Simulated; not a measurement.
**I_O (+1) in a 72-atom cell of ZnO (P6_3mc)**

Aim: the structure, spin and electronic states of I_O in ZnO (P6_3mc) with charge +1. The model is a cell of 72 host atoms with 1 O taken out and 1 I put in.

Calculated with an electronic-structure code; plane-wave PAW DFT, r2SCAN; relaxation and single points of a defect supercell at fixed charge in a uniform background.

## (1) Starting point

The cell holds 72 atoms: 36 Zn, 35 O and 1 I. Cell: a = 9.705 Å, b = 9.705 Å, c = 10.424 Å, α = 90.0°, β = 90.0°, γ = 120.0°. It derives from ZnO (space group P6_3mc). Nearest the centre at fractional (0.556, 0.444, 0.440): I35 at 0.00 Å, Zn30 at 1.97 Å, Zn62 at 1.97 Å, Zn38 at 1.97 Å, Zn33 at 1.98 Å, O32 at 3.21 Å, O28 at 3.21 Å, O64 at 3.21 Å. The cell carries charge +1.

Screening for the image-charge correction: ε∞ = (5.30, 5.30, 5.34), ε0 = (10.07, 10.07, 10.93), from a response run on this crystal (DFPT, PBEsol) at that run's own cell.

The cell's shortest repeat is 9.7 Å.

## (2) Relaxing the atoms, r2SCAN

Each atom starts 0.05 Å or so off its site in a random direction: a symmetric start keeps its symmetry, and would miss off-centre moves and Jahn–Teller distortions. Forces are taken at one point at (¼, ¼, ¼). The cell holds 1 electron fewer than the neutral one, with a uniform background that keeps it neutral on the whole.

Input file qp1.relax/input.yaml:

```yaml
crystal:
  lattice:
    - [9.70468648, 0.0, 0.0]
    - [-4.85234324, 8.40450503, 0.0]
    - [0.0, 0.0, 10.424417]
  atoms:
    - { symbol: Zn, position: [0.22222222, 0.11111111, 0.25020876] }
    - { symbol: Zn, position: [0.11111111, 0.22222222, 0.00020876] }
    - { symbol: O, position: [0.22222222, 0.11111111, 0.43994624] }
    - { symbol: O, position: [0.11111111, 0.22222222, 0.18994624] }
    - { symbol: Zn, position: [0.22222222, 0.11111111, 0.75020876] }
    - { symbol: Zn, position: [0.11111111, 0.22222222, 0.50020876] }
    - { symbol: O, position: [0.22222222, 0.11111111, 0.93994624] }
    - { symbol: O, position: [0.11111111, 0.22222222, 0.68994624] }
    - { symbol: Zn, position: [0.22222222, 0.44444444, 0.25020876] }
    - { symbol: Zn, position: [0.11111111, 0.55555556, 0.00020876] }
    - { symbol: O, position: [0.22222222, 0.44444444, 0.43994624] }
    - { symbol: O, position: [0.11111111, 0.55555556, 0.18994624] }
    - { symbol: Zn, position: [0.22222222, 0.44444444, 0.75020876] }
    - { symbol: Zn, position: [0.11111111, 0.55555556, 0.50020876] }
    - { symbol: O, position: [0.22222222, 0.44444444, 0.93994624] }
    - { symbol: O, position: [0.11111111, 0.55555556, 0.68994624] }
    - { symbol: Zn, position: [0.22222222, 0.77777778, 0.25020876] }
    - { symbol: Zn, position: [0.11111111, 0.88888889, 0.00020876] }
    - { symbol: O, position: [0.22222222, 0.77777778, 0.43994624] }
    - { symbol: O, position: [0.11111111, 0.88888889, 0.18994624] }
    - { symbol: Zn, position: [0.22222222, 0.77777778, 0.75020876] }
    - { symbol: Zn, position: [0.11111111, 0.88888889, 0.50020876] }
    - { symbol: O, position: [0.22222222, 0.77777778, 0.93994624] }
    - { symbol: O, position: [0.11111111, 0.88888889, 0.68994624] }
    - { symbol: Zn, position: [0.55555556, 0.11111111, 0.25020876] }
    - { symbol: Zn, position: [0.44444444, 0.22222222, 0.00020876] }
    - { symbol: O, position: [0.55555556, 0.11111111, 0.43994624] }
    - { symbol: O, position: [0.44444444, 0.22222222, 0.18994624] }
    - { symbol: Zn, position: [0.55555556, 0.11111111, 0.75020876] }
    - { symbol: Zn, position: [0.44444444, 0.22222222, 0.50020876] }
    - { symbol: O, position: [0.55555556, 0.11111111, 0.93994624] }
    - { symbol: O, position: [0.44444444, 0.22222222, 0.68994624] }
    - { symbol: Zn, position: [0.55555556, 0.44444444, 0.25020876] }
    - { symbol: Zn, position: [0.44444444, 0.55555556, 0.00020876] }
    - { symbol: I, position: [0.55555556, 0.44444444, 0.43994624] }
    - { symbol: O, position: [0.44444444, 0.55555556, 0.18994624] }
    - { symbol: Zn, position: [0.55555556, 0.44444444, 0.75020876] }
    - { symbol: Zn, position: [0.44444444, 0.55555556, 0.50020876] }
    - { symbol: O, position: [0.55555556, 0.44444444, 0.93994624] }
    - { symbol: O, position: [0.44444444, 0.55555556, 0.68994624] }
    - { symbol: Zn, position: [0.55555556, 0.77777778, 0.25020876] }
    - { symbol: Zn, position: [0.44444444, 0.88888889, 0.00020876] }
    - { symbol: O, position: [0.55555556, 0.77777778, 0.43994624] }
    - { symbol: O, position: [0.44444444, 0.88888889, 0.18994624] }
    - { symbol: Zn, position: [0.55555556, 0.77777778, 0.75020876] }
    - { symbol: Zn, position: [0.44444444, 0.88888889, 0.50020876] }
    - { symbol: O, position: [0.55555556, 0.77777778, 0.93994624] }
    - { symbol: O, position: [0.44444444, 0.88888889, 0.68994624] }
    - { symbol: Zn, position: [0.88888889, 0.11111111, 0.25020876] }
    - { symbol: Zn, position: [0.77777778, 0.22222222, 0.00020876] }
    - { symbol: O, position: [0.88888889, 0.11111111, 0.43994624] }
    - { symbol: O, position: [0.77777778, 0.22222222, 0.18994624] }
    - { symbol: Zn, position: [0.88888889, 0.11111111, 0.75020876] }
    - { symbol: Zn, position: [0.77777778, 0.22222222, 0.50020876] }
    - { symbol: O, position: [0.88888889, 0.11111111, 0.93994624] }
    - { symbol: O, position: [0.77777778, 0.22222222, 0.68994624] }
    - { symbol: Zn, position: [0.88888889, 0.44444444, 0.25020876] }
    - { symbol: Zn, position: [0.77777778, 0.55555556, 0.00020876] }
    - { symbol: O, position: [0.88888889, 0.44444444, 0.43994624] }
    - { symbol: O, position: [0.77777778, 0.55555556, 0.18994624] }
    - { symbol: Zn, position: [0.88888889, 0.44444444, 0.75020876] }
    - { symbol: Zn, position: [0.77777778, 0.55555556, 0.50020876] }
    - { symbol: O, position: [0.88888889, 0.44444444, 0.93994624] }
    - { symbol: O, position: [0.77777778, 0.55555556, 0.68994624] }
    - { symbol: Zn, position: [0.88888889, 0.77777778, 0.25020876] }
    - { symbol: Zn, position: [0.77777778, 0.88888889, 0.00020876] }
    - { symbol: O, position: [0.88888889, 0.77777778, 0.43994624] }
    - { symbol: O, position: [0.77777778, 0.88888889, 0.18994624] }
    - { symbol: Zn, position: [0.88888889, 0.77777778, 0.75020876] }
    - { symbol: Zn, position: [0.77777778, 0.88888889, 0.50020876] }
    - { symbol: O, position: [0.88888889, 0.77777778, 0.93994624] }
    - { symbol: O, position: [0.77777778, 0.88888889, 0.68994624] }
  host:
    repeats: [3, 3, 2]
    atoms:
      - { symbol: Zn, position: [0.66666667, 0.33333333, 0.50041752] }
      - { symbol: Zn, position: [0.33333333, 0.66666667, 0.00041752] }
      - { symbol: O, position: [0.66666667, 0.33333333, 0.87989248] }
      - { symbol: O, position: [0.33333333, 0.66666667, 0.37989248] }
total_charge: 1
basis:
  ecutwfc: 500
  xc_grid: 2
hamiltonian:
  xc: r2scan
  pseudopotentials: { kind: paw, paw: { folder: soft_1 } }
kpoints:
  mp_grid: { grid: [1, 1, 1], shift: [0.25, 0.25, 0.25] }
scf:
  occupations: { method: fixed }
  max_iter: 60
output:
  forces: true
  charged_corrections:
    epsilon: [5.3, 5.3, 5.34]
    static_epsilon: [10.07, 10.07, 10.93]
    defect_position: [0.555556, 0.444444, 0.439946]
relax:
  f_tol: 0.02
  max_steps: 80
  random_displacement: { amplitude: 0.05, seed: 6762 }
checkpoint:
  write: "../qp1.relax.run"
  compress: false
  write_wavefunctions: true
  write_every: 100000
```

The run is started by

```
$ dft run input.yaml --threads 8 --pin off --max-ram 15073MiB --backend cpu --events-out ev --progress --plain --runs-dir out
```

Numbers of over 12 decimals in the logs are rounded to 6 here.

Output:

```text
[... repeated set-up lines and file paths are left out, and long positions are rounded to six places ...]
Engine: dft, aarch64-unknown-linux-gnu
Pseudopotentials: kind: paw
Pseudopotential: Zn, paw, valence charge 12, recommended cutoff 500 eV (meta_gga), soft_1/Zn.paw
Pseudopotential: O, paw, valence charge 6, recommended cutoff 500 eV (meta_gga), soft_1/O.paw
Pseudopotential: I, paw, valence charge 17, recommended cutoff 500 eV (meta_gga), soft_1/I.paw
Functional definition: r2SCAN
  parameter k0 = 0.174
  parameter k1 = 0.065
  parameter a1 = 4.9479
  exchange = r2scan_x(k0 = k0, k1 = k1, a1 = a1)
  correlation = r2scan_c
Crystal: 72 atoms, lattice volume = 850.248 Å³
Basis set: ecut = 500 eV, 21561 PW (Γ), exchange–correlation on 144×144×160 points (8 copies of the dense FFT grid, shifted against one another)
Bands: 401, of which v1, the nominal top of the filled ones, is band 329 counted from 1 (328 counted from 0)
Symmetry: 1 space group operations
k-points: 1
Non-local potential: Zn, projectors of the file, l = 0: 2, l = 1: 2, l = 2: 3, l = 3: 1
Non-local potential: O, projectors of the file, l = 0: 2, l = 1: 2, l = 2: 1
Non-local potential: I, projectors of the file, l = 0: 2, l = 1: 2, l = 2: 2, l = 3: 1
PAW form: soft (Blöchl's): semilocal exchange-correlation on the pseudo side does not see the compensation charge
PAW frozen core: Zn, regenerated for the run's functional (the file was generated under x = pbe(κ = 0.804, μ = 0.219515), c = pbe(β = 0.066725))
PAW frozen core: O, regenerated for the run's functional (the file was generated under x = pbe(κ = 0.804, μ = 0.219515), c = pbe(β = 0.066725))
PAW frozen core: I, regenerated for the run's functional (the file was generated under x = pbe(κ = 0.804, μ = 0.219515), c = pbe(β = 0.066725))
PAW one-centre angular grid: Zn, 590 points (default); XC on 160 Gauss nodes
PAW one-centre angular grid: O, 302 points (default); XC on 160 Gauss nodes
PAW one-centre angular grid: I, 590 points (default); XC on 160 Gauss nodes
Initial density: superposition of atomic densities (chi_scale 0.1, normalization cell, long waves kept (reshape's long-wave potential 0.16 eV rms))
Initial wavefunctions: pseudopotential atomic-orbital guess
Functional: x = r2scan, c = r2scan; τ floored in thin density (d = 2e-4 eV/Å³)
SCF iter   1: F=—  HF=-147190.381766 eV  |F-HF|=—  |Δ(HF+E_count)|=         —  Δρ=1.29e-1  dr2=7.45e1  dr2_τ=1.68e0  ethr=3.10e-3  ⟨swp⟩=7.0  Hψ=1467  notcnv=0  defer=69
preconditioner: auto → Resta (q_TF=auto, 2.614 Å⁻¹)  ε∞=5.7  [insulator: Δε(μ)=3.383 eV  Ē_g=15.030 eV  n_scr=242 (ndim 8)  ℏωp=32.4 eV  f_vac=0.000  ε∞_Penn≈5.7]
SCF iter   2: F=—  HF=-147171.304106 eV  |F-HF|=—  |Δ(HF+E_count)|=    1.91e1  Δρ=3.10e-2  dr2=7.01e0  dr2_τ=3.19e-1  ethr=3.10e-3  ⟨swp⟩=4.0  Hψ=736  notcnv=0  defer=69
SCF iter   3: F=—  HF=-147170.337384 eV  |F-HF|=—  |Δ(HF+E_count)|=   9.67e-1  Δρ=2.22e-2  dr2=3.32e0  dr2_τ=7.50e-2  ethr=1.07e-3  ⟨swp⟩=3.0  Hψ=733  notcnv=0  defer=70
SCF iter   4: F=—  HF=-147170.355350 eV  |F-HF|=—  |Δ(HF+E_count)|=   1.80e-2  Δρ=9.45e-3  dr2=3.54e-1  dr2_τ=1.01e-2  ethr=5.05e-4  ⟨swp⟩=3.0  Hψ=627  notcnv=0  defer=69
SCF iter   5: F=—  HF=-147170.589389 eV  |F-HF|=—  |Δ(HF+E_count)|=   2.34e-1  Δρ=4.68e-3  dr2=1.13e-1  dr2_τ=1.65e-3  ethr=5.39e-5  ⟨swp⟩=3.0  Hψ=839  notcnv=0  defer=70
SCF iter   6: F=—  HF=-147170.551924 eV  |F-HF|=—  |Δ(HF+E_count)|=   3.75e-2  Δρ=2.70e-3  dr2=3.14e-2  dr2_τ=2.96e-4  ethr=1.71e-5  ⟨swp⟩=3.0  Hψ=625  notcnv=0  defer=70
SCF iter   7: F=—  HF=-147170.546673 eV  |F-HF|=—  |Δ(HF+E_count)|=   5.25e-3  Δρ=5.47e-4  dr2=1.31e-3  dr2_τ=3.71e-5  ethr=4.77e-6  ⟨swp⟩=3.0  Hψ=722  notcnv=0  defer=70
SCF iter   8: F=—  HF=-147170.547081 eV  |F-HF|=—  |Δ(HF+E_count)|=   4.09e-4  Δρ=3.01e-4  dr2=5.40e-4  dr2_τ=6.16e-5  ethr=1.99e-7  ⟨swp⟩=3.0  Hψ=776  notcnv=0  defer=69
SCF iter   9: F=—  HF=-147170.546956 eV  |F-HF|=—  |Δ(HF+E_count)|=   1.26e-4  Δρ=6.71e-5  dr2=2.91e-5  dr2_τ=8.89e-7  ethr=8.20e-8  ⟨swp⟩=3.0  Hψ=651  notcnv=0  defer=69
SCF iter  10: F=-147170.546941 eV  HF=-147170.546952 eV  |F-HF|=1.09e-5  |Δ(HF+E_count)|=   4.04e-6  Δρ=3.90e-5  dr2=8.17e-6  dr2_τ=5.03e-7  ethr=1.52e-9  ⟨swp⟩=5.0  Hψ=1475  notcnv=0
SCF 1 converged in 10 iterations: F = -147170.546941 eV  dr2 = 8.17e-6
  greatest PAW one-centre occupation: 0.999 electrons in one spin orbital (limit 2), on the I atom at site 34 (counted from 0), in its partial waves of l = 2
relax step   1: F+E_penalty+E_count = -147170.54694076 eV  Δ(F+E_penalty+E_count) = +0.000e0 eV  max|allowed force component| = 1.745e1 eV/Å  Δτ_max = 0.0000 Å  (10 SCF iters, dr2 threshold 1.00e-5 eV, accepted)
[... the SCF cycles and remarks between the steps are left out from here to the last step ...]
relax step   2: F+E_penalty+E_count = -147179.09618587 eV  Δ(F+E_penalty+E_count) = -8.549e0 eV  max|allowed force component| = 7.282e0 eV/Å  Δτ_max = 0.1985 Å  (7 SCF iters, dr2 threshold 1.00e-4 eV, accepted)
relax step   3: F+E_penalty+E_count = -147183.03735314 eV  Δ(F+E_penalty+E_count) = -3.941e0 eV  max|allowed force component| = 3.499e0 eV/Å  Δτ_max = 0.2000 Å  (8 SCF iters, dr2 threshold 1.00e-4 eV, accepted)
relax step   4: F+E_penalty+E_count = -147184.40292628 eV  Δ(F+E_penalty+E_count) = -1.366e0 eV  max|allowed force component| = 1.032e0 eV/Å  Δτ_max = 0.2000 Å  (7 SCF iters, dr2 threshold 1.00e-4 eV, accepted)
relax step   5: F+E_penalty+E_count = -147184.59355052 eV  Δ(F+E_penalty+E_count) = -1.906e-1 eV  max|allowed force component| = 1.248e-1 eV/Å  Δτ_max = 0.1623 Å  (6 SCF iters, dr2 threshold 9.26e-5 eV, accepted)
relax step   6: F+E_penalty+E_count = -147184.60056453 eV  Δ(F+E_penalty+E_count) = -7.014e-3 eV  max|allowed force component| = 6.790e-2 eV/Å  Δτ_max = 0.0182 Å  (6 SCF iters, dr2 threshold 9.73e-7 eV, accepted)
relax step   7: F+E_penalty+E_count = -147184.60231548 eV  Δ(F+E_penalty+E_count) = -1.751e-3 eV  max|allowed force component| = 1.123e-1 eV/Å  Δτ_max = 0.0694 Å  (9 SCF iters, accepted)
relax step   8: F+E_penalty+E_count = -147184.60488708 eV  Δ(F+E_penalty+E_count) = -2.572e-3 eV  max|allowed force component| = 1.321e-2 eV/Å  Δτ_max = 0.0288 Å  (6 SCF iters, dr2 threshold 3.73e-6 eV, accepted)
iter 1 solved again at ethr=2.54e-10 eV; its pass at ethr=3.10e-3 eV (dr2=1.67e-6 eV) is discarded
SCF iter   1: F=—  HF=-147184.604889 eV  |F-HF|=—  |Δ(HF+E_count)|=         —  Δρ=1.60e-5  dr2=1.67e-6  dr2_τ=7.63e-8  ethr=2.54e-10  ⟨swp⟩=1.0  Hψ=1020  notcnv=0  defer=69
SCF iter   2: F=—  HF=-147184.604888 eV  |F-HF|=—  |Δ(HF+E_count)|=   4.63e-7  Δρ=5.47e-6  dr2=3.65e-7  dr2_τ=1.92e-8  ethr=2.54e-10  ⟨swp⟩=2.0  Hψ=635  notcnv=0  defer=69
SCF iter   3: F=—  HF=-147184.604888 eV  |F-HF|=—  |Δ(HF+E_count)|=   1.36e-8  Δρ=3.48e-6  dr2=1.93e-7  dr2_τ=2.89e-9  ethr=1.52e-11  ⟨swp⟩=4.0  Hψ=1341  notcnv=0
SCF iter   4: F=-147184.604888 eV  HF=-147184.604888 eV  |F-HF|=4.42e-8  |Δ(HF+E_count)|=   2.70e-8  Δρ=2.49e-6  dr2=5.91e-8  dr2_τ=3.99e-9  ethr=1.52e-11  ⟨swp⟩=2.0  Hψ=1391  notcnv=0
SCF 9 converged in 4 iterations: F = -147184.604888 eV  dr2 = 5.91e-8
relax step   9: F+E_penalty+E_count = -147184.60488840 eV  Δ(F+E_penalty+E_count) = -1.317e-6 eV  max|allowed force component| = 1.331e-2 eV/Å  Δτ_max = 0.0000 Å  (4 SCF iters, accepted)
NSCF: frozen V_eff on 1 k-points
the band table was solved once a step of the walk had ended and its energy, with any forces and stress, was formed, with the checks that follow a solve (1560 applications of the Hamiltonian). They found nothing against the state; [...]
iter 1 solved again at ethr=8.99e-12 eV; its pass at ethr=3.10e-3 eV (dr2=5.92e-8 eV) is discarded
SCF iter   1: F=—  HF=-147184.604888 eV  |F-HF|=—  |Δ(HF+E_count)|=         —  Δρ=2.49e-6  dr2=5.91e-8  dr2_τ=3.99e-9  ethr=8.99e-12  ⟨swp⟩=1.0  Hψ=1116  notcnv=0
SCF iter   2: F=-147184.604888 eV  HF=-147184.604888 eV  |F-HF|=3.41e-9  |Δ(HF+E_count)|=   8.67e-9  Δρ=8.59e-7  dr2=1.21e-8  dr2_τ=9.26e-10  ethr=8.98e-12  ⟨swp⟩=3.0  Hψ=1057  notcnv=0
SCF 10 converged in 2 iterations: F = -147184.604888 eV  dr2 = 1.21e-8
NSCF: frozen V_eff on 1 k-points
the band table was solved once a step of the walk had ended and its energy, with any forces and stress, was formed, with the checks that follow a solve (1144 applications of the Hamiltonian). They found nothing against the state; [...]
SCF converged after 2 iterations
Free energy (F): -147184.604888 eV
Harris-Foulkes:  -147184.604888 eV  (|F-HF|=3.41e-9)
Internal energy: -147184.604888 eV  (E = F + TS)
E sigma→0 (E₀):  -147184.604888 eV
Fermi energy:    7.175078 eV
--- Per-component energies (eV) ---
  E_band       = 737.153574
  E_kinetic    = 11341.190823
  E_local      = -80853.283600  (includes V_loc(G=0)·N_el)
  E_nonlocal   = 31867.773765
  E_hartree    = 30657.404051
  E_xc         = -5075.806313
  E_vxc        = -5502.359979  (∫ρ·V_xc dr)
  E_paw        = -79641.646882  (= ΣΔE_a)
  E_vpaw       = -17753.441080  (= ΣTr[D̂ρ^β])
  E_aug_tail   = 0.010555  (compensation charges beyond the density's cutoff)
  E_vtau       = 322.456362  (kinetic-family band-sum trace: ∫τ·v_τ [+ j·A + Jᵃ·Aᵃ] dr)
  E_ewald      = -55472.628232
  E_core_change = -7.619056  (= ΣΔE_core)
  E_smearing   = -0.000000  (= −TS)
  E_closure    = -0.000000  (closes the sum)
  E_deformation_potential = 14.554298  (in the stress; not in F)
  Σ components = -147184.604888   (vs F -147184.604888, Δ=0.00e0)
--- Forces (eV/Å), atoms counted from 1 ---
  atom   1  Zn    -0.00269407    -0.00102648     0.00087001
  atom   2  Zn     0.00109820     0.00075828    -0.00331314
  [... 25 atoms left out ...]
  atom  28  O      0.00174459     0.00475049     0.01005916
  [... 1 atom left out ...]
  atom  30  Zn     0.00050691    -0.00685468     0.00566152
  [... 1 atom left out ...]
  atom  32  O      0.00117041     0.00232868    -0.00589759
  atom  33  Zn     0.00016489     0.00126247    -0.00586414
  [... 1 atom left out ...]
  atom  35  I     -0.00091906    -0.00107335    -0.00056887
  [... 2 atoms left out ...]
  atom  38  Zn    -0.00560765     0.00411852     0.00514656
  [... 1 atom left out ...]
  atom  40  O      0.00190975    -0.00163357    -0.00660201
  [... 19 atoms left out ...]
  atom  60  O     -0.00595871    -0.00381452     0.01353837
  [... 1 atom left out ...]
  atom  62  Zn     0.00669414     0.00333698     0.00628837
  [... 1 atom left out ...]
  atom  64  O     -0.00155960    -0.00162931    -0.00628709
  [... 8 atoms left out ...]
  max |Σ_I F_I| component: 1.58e-2 eV/Å
--- Charged-cell corrections in eV (Makov–Payne, q = +1.000 e, ε = [10.070, 10.070, 10.930]) ---
  F (periodic)     = -147184.604888  (uncorrected; the corrections below are reported, never added to it)
  E_corr1          = +0.209311  (monopole, q²α_M/2ε̄L, of the cell on which ε is isotropic)
  F Makov-Payne    = -147184.395577  (F + E_corr1; no measured alignment; for a localised charge, not one spread in a band: unchecked)
  no potential alignment in this run, which stands beside a crystal: run the host's input off dft write-host-input, and read the two finished runs by dft place-levels (neither reads a slab, a wire or a sheet, whose cell leaves a vacuum)
--- Band table (eV) ---
  k-point 0: bands = ["-38.0379", "-38.0370", "-38.0326", "-38.0228", [... 393 left out ...] "17.8488", "17.9193", "18.1157", "18.1743"]
--- Relaxed structure (9 steps of the walk, 9 accepted, 0 SCFs on fresh bases) ---
  F+E_penalty+E_count = -147184.60488840 eV   max|allowed force component| = 1.331e-2 eV/Å
  atoms:
    - { symbol: Zn, position: [0.224676, 0.111693, 0.248653] }
    - { symbol: Zn, position: [0.107859, 0.221024, 0.004413] }
    [... 25 atoms left out ...]
    - { symbol: O, position: [0.439699, 0.212711, 0.175412] }
    [... 1 atom left out ...]
    - { symbol: Zn, position: [0.416715, 0.167936, 0.523102] }
    [... 1 atom left out ...]
    - { symbol: O, position: [0.441351, 0.216124, 0.704094] }
    - { symbol: Zn, position: [0.555520, 0.444021, 0.174592] }
    [... 1 atom left out ...]
    - { symbol: I, position: [0.554916, 0.444397, 0.426012] }
    [... 2 atoms left out ...]
    - { symbol: Zn, position: [0.416519, 0.582724, 0.523178] }
    [... 1 atom left out ...]
    - { symbol: O, position: [0.441335, 0.558004, 0.703939] }
    [... 19 atoms left out ...]
    - { symbol: O, position: [0.786829, 0.559779, 0.175306] }
    [... 1 atom left out ...]
    - { symbol: Zn, position: [0.831342, 0.582631, 0.523095] }
    [... 1 atom left out ...]
    - { symbol: O, position: [0.783258, 0.558017, 0.704113] }
    [... 8 atoms left out ...]
```

It took 2.8 min on 8 threads of Arm Neoverse V2, shared host; peak memory 3 GiB.

Step by step:

```
step  energy less that of the first step (eV)  largest force component (eV/Å)
   1                                   0.0000                         17.4546
   2                                  -8.5492                          7.2815
   3                                 -12.4904                          3.4990
   4                                 -13.8560                          1.0320
   5                                 -14.0466                          0.1248
   6                                 -14.0536                          0.0679
   7                                 -14.0554                          0.1123
   8                                 -14.0579                          0.0132
   9                                 -14.0579                          0.0133
```

The atoms that moved most (Å, from the sites as typed, ahead of the random displacement, the mean shift of all atoms taken out):

```
atom      dx      dy      dz  length
Zn33   0.005  -0.002  -0.786   0.786
Zn38  -0.400   0.230   0.242   0.521
Zn30  -0.002  -0.455   0.241   0.515
Zn62   0.392   0.229   0.241   0.514
Zn34  -0.092   0.053  -0.151   0.185
Zn58   0.084   0.053  -0.155   0.184
Zn26  -0.003  -0.099  -0.154   0.183
 O60   0.071   0.037  -0.150   0.170
```

The largest force component ends at 0.0133 eV/Å, within the tolerance of 0.02 eV/Å. The energy fell by 14.06 eV, counted from the randomly displaced start.

Neighbours of I35 at the end:

```
atom  distance (Å)
Zn62         2.534
Zn30         2.534
Zn38         2.537
Zn33         2.621
 O36         3.249
 O28         3.258
 O60         3.260
 O67         3.285
  O3         3.285
 O59         3.286
 O27         3.286
 O43         3.287
 O11         3.287
```

(Part 1 of 2 ends here.)

[Logs are printed without paths, hosts, clocks, repeated set-up lines and the standing remarks that a program may print on its own settings, such as how far it seeks lower states.]

[Hosts, paths, dates, database ids (printed as entryN), source tags and the programs' standing remarks are cut or masked in the printed files.]

[A defect's name tells the site on which it was built; relaxed atoms can leave that site.]

[For some hosts the program warned that the k-mesh of the response run may be too coarse for force constants and the static dielectric constant; such warnings are not shown here.]
